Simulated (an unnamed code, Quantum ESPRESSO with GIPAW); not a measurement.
**Solid-state NMR of YOF by GIPAW**

The task is to compute NMR shifts of YOF site by site and to simulate its spectra.

Main program and level: Quantum ESPRESSO with GIPAW 8.0dev (patched build); DFT, PBEsol, plane-wave PAW (pslibrary 1.0.0 recipes), scalar-relativistic, GIPAW; a patched development version of the program.

## Step 1: The structure

Symmetry: P4/nmm, No. 129, tetragonal system. Conventional cell: a = 3.832 Å, b = 3.832 Å, c = 5.447 Å, α = 90.00°, β = 90.00°, γ = 90.00°. Y has 4 O at 2.23 Å and 4 F at 2.48 Å nearest. Nearest to F lie 4 Y at 2.48 Å. Nearest to O lie 4 Y at 2.23 Å. Farther neighbours and most contacts between anions are not listed.

The cell is a computed entry of the Materials Project; it need not be the form that is stable at ambient conditions.

This structure had its atoms relaxed beforehand (DFT, PBEsol, plane-wave PAW (pslibrary 1.0.0 recipes), Quantum ESPRESSO with GIPAW), starting from the database entry, since shieldings follow bond lengths closely.

## Step 2: The SCF step

GIPAW is a response on top of the ground state, so the wavefunctions come first. Their errors pass straight into the induced current, hence the tight threshold. No empty states are asked for: the response is solved without them. The mesh has a spacing of 0.33 Å⁻¹ at most. The PAW files were made with ld1.x from the pslibrary 1.0.0 recipes, with GIPAW reconstruction switched on (the recipe of F slightly mended, as the packaged one fails to give a sound file).

scf.in reads:

```
&control
  calculation = 'scf'
  prefix = 'x'
  outdir = './tmp/'
  pseudo_dir = './'
/
&system
  ibrav = 0
  nat = 6
  ntyp = 3
  ecutwfc = 55
  ecutrho = 330
  nbnd = 24
/
&electrons
  conv_thr = 1.0d-10
  mixing_beta = 0.7
  electron_maxstep = 100
/
ATOMIC_SPECIES
  Y 88.906 Y.pbesol-spn-kjpaw_psl.1.0.0-gipaw.UPF
  F 18.998 F.pbesol-n-kjpaw_psl.1.0.0-gipaw.UPF
  O 15.999 O.pbesol-n-kjpaw_psl.1.0.0-gipaw.UPF
CELL_PARAMETERS angstrom
  3.83226895 0.00000000 0.00000000
  0.00000000 3.83226895 0.00000000
  0.00000000 0.00000000 5.44665878
ATOMIC_POSITIONS crystal
  Y 0.00000000 0.50000000 0.28951169
  Y 0.50000000 0.00000000 0.71048831
  F 0.00000000 0.00000000 0.00000000
  F 0.50000000 0.50000000 -0.00000000
  O 0.50000000 0.50000000 0.50000000
  O 0.00000000 0.00000000 0.50000000
K_POINTS automatic
  5 5 4 1 1 1
```

On the command line:

```console
> mpirun -np 4 pw.x -nk 4 -in scf.in > scf.out
```

The log of the run:

```text
using ibrav=0 with symmetry is DISCOURAGED, use correct ibrav instead

     bravais-lattice index     =            0
     lattice parameter (alat)  =       7.2419  a.u.
     unit-cell volume          =     539.8073 (a.u.)^3
     number of atoms/cell      =            6
     number of atomic types    =            3
     number of electrons       =        48.00
     number of Kohn-Sham states=           24
     kinetic-energy cutoff     =      55.0000  Ry
     charge density cutoff     =     330.0000  Ry
     scf convergence threshold =      1.0E-10
     mixing beta               =       0.7000
     number of iterations used =            8  plain     mixing
     Exchange-correlation= SLA-PW-PSX-PSC
                           (   1   4  10   8   0   0   0)
[...]
Y                11.00    88.90600     Y ( 1.00)
     F                 7.00    18.99800     F ( 1.00)
     O                 6.00    15.99900     O ( 1.00)

     16 Sym. Ops., with inversion, found ( 8 have fractional translation)
[...]
number of k points=    12
[...]
Dense  grid:    54627 G-vectors     FFT dimensions: (  48,  48,  60)

     Smooth grid:    29757 G-vectors     FFT dimensions: (  36,  36,  50)

     Check: negative core charge=   -0.000004

     Initial potential from superposition of free atoms

     starting charge      47.9925, renormalised to      48.0000
     Starting wfcs are   42 randomized atomic wfcs

     Self-consistent Calculation

     iteration #  1     ecut=    55.00 Ry     beta= 0.70
     Davidson diagonalization with overlap
     ethr =  1.00E-02,  avg # of iterations =  1.0

     total energy              =    -757.33931896 Ry
     estimated scf accuracy    <       1.59523473 Ry

     iteration #  2     ecut=    55.00 Ry     beta= 0.70
     Davidson diagonalization with overlap
     ethr =  3.32E-03,  avg # of iterations =  5.2

     total energy              =    -757.82427226 Ry
     estimated scf accuracy    <       2.22798864 Ry

     iteration #  3     ecut=    55.00 Ry     beta= 0.70
     Davidson diagonalization with overlap
     ethr =  3.32E-03,  avg # of iterations =  5.2

     total energy              =    -758.08380168 Ry
     estimated scf accuracy    <       0.08685887 Ry

[...]
total energy              =    -758.18932578 Ry
[...]
iteration # 43     ecut=    55.00 Ry     beta= 0.70
     Davidson diagonalization with overlap
     ethr =  2.35E-13,  avg # of iterations =  5.0

     total energy              =    -758.18932578 Ry
     estimated scf accuracy    <          7.4E-10 Ry

     iteration # 44     ecut=    55.00 Ry     beta= 0.70
     Davidson diagonalization with overlap
     ethr =  2.35E-13,  avg # of iterations =  5.0

     End of self-consistent calculation
     [one-electron energies left out]

!    total energy              =    -758.18932578 Ry
     total all-electron energy =    -14233.128621 Ry
     estimated scf accuracy    <          7.5E-11 Ry

     The total energy is the sum of the following terms:
     one-electron contribution =     -78.37014261 Ry
     hartree contribution      =      69.88796308 Ry
     xc contribution           =     -69.61401223 Ry
     ewald contribution        =    -246.11869535 Ry
     one-center paw contrib.   =    -433.97443866 Ry

     convergence has been achieved in  44 iterations
[...]
JOB DONE.
```

It converged in 44 cycles to an estimated accuracy of 7e-11 Ry, on 12 irreducible k-points.

## Step 3: GIPAW: job nmr

The job finds the current that a weak uniform field induces (applied as a long wave, q_gipaw) and the field that this current makes at each nucleus. On atoms with p or d valence electrons much of the paramagnetic part arises close to the nucleus, where the PAW partial waves rebuild the true states. pawproj makes the reconstruction use the PAW data sets' own projectors.

nmr.in reads:

```
&inputgipaw
  job = 'nmr'
  prefix = 'x'
  tmp_dir = './tmp/'
  restart_mode = 'from_scratch'
  verbosity = 'low'
  q_gipaw = 0.01
  spline_ps = .true.
  conv_threshold = 1.0d-11
  use_nmr_macroscopic_shape = .false.
  pawproj(1) = .true.
  pawproj(2) = .true.
  pawproj(3) = .true.
/
```

On the command line:

```console
> mpirun -np 4 gipaw.x -in nmr.in > nmr.out
```

The log of the run:

```text
[banner, memory and clock lines left out]
[a note of our patched build left out]

     Parallelizing q-star over 1 images

     IMPORTANT: XC functional enforced from input :
     Exchange-correlation= PBESOL
                           (   1   4  10   8   0   0   0)
     Any further DFT definition will be discarded
     Please, verify this is what you really want

     Check: negative core charge=   -0.000004
[...]
projs nearly linearly dependent: l=0  n1,n2= 1, 2  s=  0.99281050
[...]
alpha_pv=     79.4832 eV

     spline_ps is .false., expect some extrapolation errors

     q-space interpolation up to    66.00 Rydberg

     GIPAW job: nmr
     NMR macroscopic correction: no
[...]
Computing the magnetic susceptibility     isolve=0    ethr=  0.1000E-10
     Starting from scratch
     k-point #    1 of    12      pool #  1
[...]
End of magnetic susceptibility calculation

     f-sum rule (1st term):
           -47.8100          0.0000          0.0000
             0.0000        -47.8100          0.0000
             0.0000          0.0000        -47.8126

     f-sum rule (2nd term):
            -1.1383          0.0000          0.0000
             0.0000         -1.1383          0.0000
             0.0000          0.0000         -1.1349

     f-sum rule (should be   -48.9413):
           -48.9482          0.0000          0.0000
             0.0000        -48.9482          0.0000
             0.0000          0.0000        -48.9475

[... susceptibilities left out ...]
     Contributions to the NMR chemical shifts: -------------------------------

     Macroscopic shape contribution in ppm:                    0.00
             0.0000          0.0000          0.0000
             0.0000          0.0000          0.0000
             0.0000          0.0000          0.0000

     Core contribution in ppm:

     Atom  1  Y   pos: (  0.000000  0.500000  0.411472)  core sigma:        3553.05
     Atom  2  Y   pos: (  0.500000  0.000000  1.009790)  core sigma:        3553.05
     Atom  3  F   pos: (  0.000000  0.000000  0.000000)  core sigma:         305.83
     Atom  4  F   pos: (  0.500000  0.500000  0.000000)  core sigma:         305.83
     Atom  5  O   pos: (  0.500000  0.500000  0.710631)  core sigma:         270.50
     Atom  6  O   pos: (  0.000000  0.000000  0.710631)  core sigma:         270.50

     Bare contribution in ppm:

     Atom  1  Y   pos: (  0.000000  0.500000  0.411472)  bare sigma:          64.83
[...]
Atom  2  Y   pos: (  0.500000  0.000000  1.009790)  bare sigma:          64.83
[...]
Atom  3  F   pos: (  0.000000  0.000000  0.000000)  bare sigma:          76.07
[...]
Atom  4  F   pos: (  0.500000  0.500000  0.000000)  bare sigma:          76.07
[...]
Atom  5  O   pos: (  0.500000  0.500000  0.710631)  bare sigma:         -66.45
[...]
Atom  6  O   pos: (  0.000000  0.000000  0.710631)  bare sigma:         -66.45
[...]
Diamagnetic contribution in ppm:

     Atom  1  Y   pos: (  0.000000  0.500000  0.411472)  dia sigma:         -28.20
[...]
Atom  2  Y   pos: (  0.500000  0.000000  1.009790)  dia sigma:         -28.20
[...]
Atom  3  F   pos: (  0.000000  0.000000  0.000000)  dia sigma:          43.09
[...]
Atom  4  F   pos: (  0.500000  0.500000  0.000000)  dia sigma:          43.09
[...]
Atom  5  O   pos: (  0.500000  0.500000  0.710631)  dia sigma:          17.64
[...]
Atom  6  O   pos: (  0.000000  0.000000  0.710631)  dia sigma:          17.64
[...]
Paramagnetic contribution in ppm:

     Atom  1  Y   pos: (  0.000000  0.500000  0.411472)  para sigma:       -1987.44
[...]
Atom  2  Y   pos: (  0.500000  0.000000  1.009790)  para sigma:       -1987.44
[...]
Atom  3  F   pos: (  0.000000  0.000000  0.000000)  para sigma:         101.95
[...]
Atom  4  F   pos: (  0.500000  0.500000  0.000000)  para sigma:         101.95
[...]
Atom  5  O   pos: (  0.500000  0.500000  0.710631)  para sigma:        -213.86
[...]
Atom  6  O   pos: (  0.000000  0.000000  0.710631)  para sigma:        -213.86
[...]
Paramagnetic US occ-occ contribution in ppm:

     Atom  1  Y   pos: (  0.000000  0.500000  0.411472)  para_oo sigma:          -7.77
[...]
Atom  2  Y   pos: (  0.500000  0.000000  1.009790)  para_oo sigma:          -7.77
[...]
Atom  3  F   pos: (  0.000000  0.000000  0.000000)  para_oo sigma:           0.03
[...]
Atom  4  F   pos: (  0.500000  0.500000  0.000000)  para_oo sigma:           0.03
[...]
Atom  5  O   pos: (  0.500000  0.500000  0.710631)  para_oo sigma:           0.47
[...]
Atom  6  O   pos: (  0.000000  0.000000  0.710631)  para_oo sigma:           0.47
[...]
Paramagnetic US L_R Q_R contribution in ppm:

     Atom  1  Y   pos: (  0.000000  0.500000  0.411472)  para_lq sigma:         928.00
[...]
Atom  2  Y   pos: (  0.500000  0.000000  1.009790)  para_lq sigma:         928.00
[...]
Atom  3  F   pos: (  0.000000  0.000000  0.000000)  para_lq sigma:        -311.16
[...]
Atom  4  F   pos: (  0.500000  0.500000  0.000000)  para_lq sigma:        -311.16
[...]
Atom  5  O   pos: (  0.500000  0.500000  0.710631)  para_lq sigma:        -214.66
[...]
Atom  6  O   pos: (  0.000000  0.000000  0.710631)  para_lq sigma:        -214.66
[...]
Total NMR chemical shifts in ppm: ---------------------------------------
     (adopting the Simpson convention for anisotropy and asymmetry)-----------

     Atom  1  Y   pos: (  0.000000  0.500000  0.411472)  Total sigma:        2522.48
          2500.4619         -0.0000         -0.0000
            -0.0000       2500.4619         -0.0000
            -0.0000         -0.0000       2566.5246

     Y       1    anisotropy:     66.06    eta:    0.0000
[...]
Atom  2  Y   pos: (  0.500000  0.000000  1.009790)  Total sigma:        2522.48
[... its tensor is left out ...]
     Atom  3  F   pos: (  0.000000  0.000000  0.000000)  Total sigma:         215.81
           220.4430         -0.0000         -0.0000
            -0.0000        220.4430         -0.0000
             0.0000         -0.0000        206.5423

     F       3    anisotropy:    -13.90    eta:    0.0000
[...]
Atom  4  F   pos: (  0.500000  0.500000  0.000000)  Total sigma:         215.81
[... its tensor is left out ...]
     Atom  5  O   pos: (  0.500000  0.500000  0.710631)  Total sigma:        -206.36
          -210.7910         -0.0000          0.0000
            -0.0000       -210.7910         -0.0000
            -0.0000          0.0000       -197.5035

     O       5    anisotropy:     13.29    eta:    0.0000
[...]
Atom  6  O   pos: (  0.000000  0.000000  0.710631)  Total sigma:        -206.36
[... its tensor is left out ...]
```

The f-sum rule is met to 0.0069 of 48.9 (0.01 %). Converged shieldings require that this miss be small, but a small miss does not prove them.

From the symmetric part of each tensor, with principal values σ11 ≤ σ22 ≤ σ33: σ_iso is their mean, the span is σ33 − σ11 and the skew 3(σ_iso − σ22)/span. (gipaw.x prints an anisotropy in another convention.)

| site | atom no. | atoms in cell | σ_iso (ppm) | span (ppm) | skew |
| --- | --- | --- | --- | --- | --- |
| Y | 1 | 2 | 2522.5 | 66.1 | 1.00 |
| F | 3 | 2 | 215.8 | 13.9 | -1.00 |
| O | 5 | 2 | -206.4 | 13.3 | 1.00 |

The macroscopic shape term is switched off. For a spherical sample the valence susceptibility of this run would add about 7 ppm to every site, a rough estimate, since the susceptibility converges slowly and lacks part of the PAW terms. Differences within the crystal don't depend on it, but shieldings of different compounds can't be compared to better than a few ppm without it.

An axis of order three or more runs through Y, F and O, so two principal values coincide and the skew is ±1. In this run the largest span among the lighter atoms is that of F (site symmetry -4m2), with principal values 206.5, 220.4 and 220.4 ppm.

## Step 4: Quadrupolar couplings

17O has a quadrupole moment, which couples to the field gradient and broadens the lines. The gradient is a property of the ground-state density and needs no response; it is taken from a second code that counts the whole PAW charge. C_Q = eQV_zz/h, with Q = -0.02558 barn for 17O.

This step: DFT, PBEsol, plane-wave PAW, default files (PAW set soft_2), scalar-relativistic, field gradients (unnamed code), on the same atoms.

input.yaml reads:

```yaml
crystal:
  lattice:
    - [3.83226895, 0.0, 0.0]
    - [0.0, 3.83226895, 0.0]
    - [0.0, 0.0, 5.44665878]
  atoms:
    - { symbol: "Y", position: [0.0, 0.5, 0.2895116916] }
    - { symbol: "Y", position: [0.5, 0.0, 0.7104883084] }
    - { symbol: F, position: [0.0, 0.0, 0.0] }
    - { symbol: F, position: [0.5, 0.5, 0.0] }
    - { symbol: O, position: [0.5, 0.5, 0.5] }
    - { symbol: O, position: [0.0, 0.0, 0.5] }
kpoints:
  mp_grid: { grid: [5, 5, 4] }
scf:
  occupations: { method: fixed }
hamiltonian:
  xc: pbesol
  pseudopotentials: { kind: paw, frozen_core: stored }
output:
  forces: false
  stress: false
  efg: { quadrupole_moments_barn: { O: -0.02558 } }
```

On the command line:

```console
> dft run input.yaml --threads 4 --pin off --max-ram 8192MiB --backend cpu --events-out ev --progress --plain --runs-dir out
```

The log of the run:

```text
[... set-up, SCF cycles and energies left out ...]
--- PAW observables at the nuclei: V_zz in 10²¹ V/m², potentials from the cell's mean, atoms counted from 1 ---
  atom   1  Y  V_zz =    +3.869814   η = 0.0000   by run symmetry: allowed
  atom   2  Y  V_zz =    +3.869814   η = 0.0000   by run symmetry: allowed
  atom   3  F  V_zz =    -0.226254   η = 0.0000   by run symmetry: allowed
  atom   4  F  V_zz =    -0.226254   η = 0.0000   by run symmetry: allowed
  atom   5  O  V_zz =    +0.079185   η = 0.0000   by run symmetry: allowed   C_q = -0.0490 MHz
  atom   6  O  V_zz =    +0.079185   η = 0.0000   by run symmetry: allowed   C_q = -0.0490 MHz
[the lines on potentials at the nuclei are left out]
```

Run time: 1.2 s. Hardware: 4 threads; peak memory 0.36 GiB.

Among nuclei of half-integer spin the second-order effect is largest for 17O on O (spin 5/2, C_Q -0.05 MHz): at 9.4 T it moves the centre of gravity of the MAS line by -0.0049 ppm from δ_iso, and by a quarter of that at twice the field, by δ_Q = −(3/40)(C_Q/ν0)²(1 + η²/3)[I(I+1) − 3/4]/[I²(2I−1)²] × 10⁶ ppm with ν0 = 54.3 MHz.

## Step 5: NMR parameters by site

A shielding is counted from the bare nucleus and a shift from a reference compound, with the opposite sign. A fitted line does better than one reference, as its slope takes up part of the functional's error.

Reference lines, from the same functional and files: 19F: δ = (90.6 − σ) / 1.258, zero at CFCl3, fitted to 14 measured values, from BaF2, BaLiF3, CdF2, InF3, K3YF6, KF, LiF, MgF2 and NaF and others, with a scatter of 7.1 ppm r.m.s. (CaF2, LaF3 and ScF3 fall off this line, as semilocal functionals put their cations' empty d or f shells too low, and are left out), on σ without the shape term. Kinds of site that fitted badly were split off after the misses were seen, so the scatter is that of the points kept.

Covalently bonded atoms count as neighbours within 1.18 times the sum of their radii. Otherwise a cation's neighbours lie within 1.2 times its shortest bond (1.3 for large cations, each anion's radius taken off where they differ), and an anion's are the cations that count it.

| site | atom no. | atoms in cell | surroundings | bonds (Å) | δ_iso (ppm) | C_Q (MHz) | η_Q |
| --- | --- | --- | --- | --- | --- | --- | --- |
| Y | 1 | 2 | YF4O4 | 2.23 to 2.48 | - | - | - |
| F | 3 | 2 | bound to Y4 | 2.482 | -99.6 | - | - |
| O | 5 | 2 | bound to Y4 | 2.233 | - | -0.05 | 0.00 |

Simulated spectrum, 19F MAS at 100 kHz, 16.4 T (657.3 MHz), lines broadened by 2 ppm; rigid lattice, with dipolar and J couplings left out: a single narrow line at -99.6 ppm.

## Step 6: What the settings change

Each row names what was changed: another mesh tests the sampling of the zone; another cutoff tests the basis; the other centring of the mesh tests the sampling.

Changes of σ_iso (ppm) against the run above (PBEsol, cutoffs 55 and 330 Ry, mesh 5×5×4). A run is marked as doubtful where the f-sum miss passes 0.015 electrons, or that much for each three atoms in larger cells (with Tl, Pb, Hg, Bi or Sn a third of that, or a mesh spacing over 0.26 Å⁻¹), or where the susceptibility is unphysically large.

| run | f-sum miss | Y | F | O |
| --- | --- | --- | --- | --- |
| mesh 6×6×4 | 0.0066 | -0.1 | -0.0 | -0.2 |
| mesh 3×3×2 (marked) | 0.11 | +7.8 | +4.8 | +10.8 |
| cutoffs 70 and 420 Ry | 0.0017 | +0.9 | +0.0 | +0.6 |
| mesh through Γ | 0.0070 | -0.3 | -0.2 | -0.5 |

The largest move is +10.8 ppm, on O, from mesh 3×3×2.

## Step 7: Summary of results

| Quantity | Value |
| --- | --- |
| 19F shift | -99.6 ppm |
| 17O shielding without shape term | -206.4 ppm |
| 17O size of C_Q | 0.05 MHz |
| 89Y shielding without shape term | 2522.5 ppm |

19F has one site (bound to Y4), with isotropic shift -99.6 ppm. Going to mesh 6×6×4 changes no isotropic shielding by more than 0.21 ppm, so the main run is converged in that respect. Going to cutoffs 70 and 420 Ry changes no isotropic shielding by more than 0.89 ppm, so the main run is converged in that respect. The scalar-relativistic files are used with non-relativistic response operators, which weighs most on the heavy atoms' own shieldings. This build of gipaw.x prints that it is not audited and that its numbers are no references by themselves. It also reports spline_ps as false although the input sets it; why was not traced. The field gradients use PAW files made for PBE. Without spin-orbit coupling, gradients at and beside the heavy atoms are unsure.

[Banner, clock, file and message-heading lines were taken out of the pw.x and gipaw.x logs.]

[Logs are printed without paths, hosts, clocks, repeated set-up lines and the standing remarks that a program may print on its own settings, such as how far it seeks lower states.]

[Hosts, paths, dates, database ids (printed as entryN), source tags and the programs' standing remarks are cut or masked in the printed files.]

[Where no reference line passes its bar on scatter, no shift is given, so a measured shift of this compound may stand uncompared.]
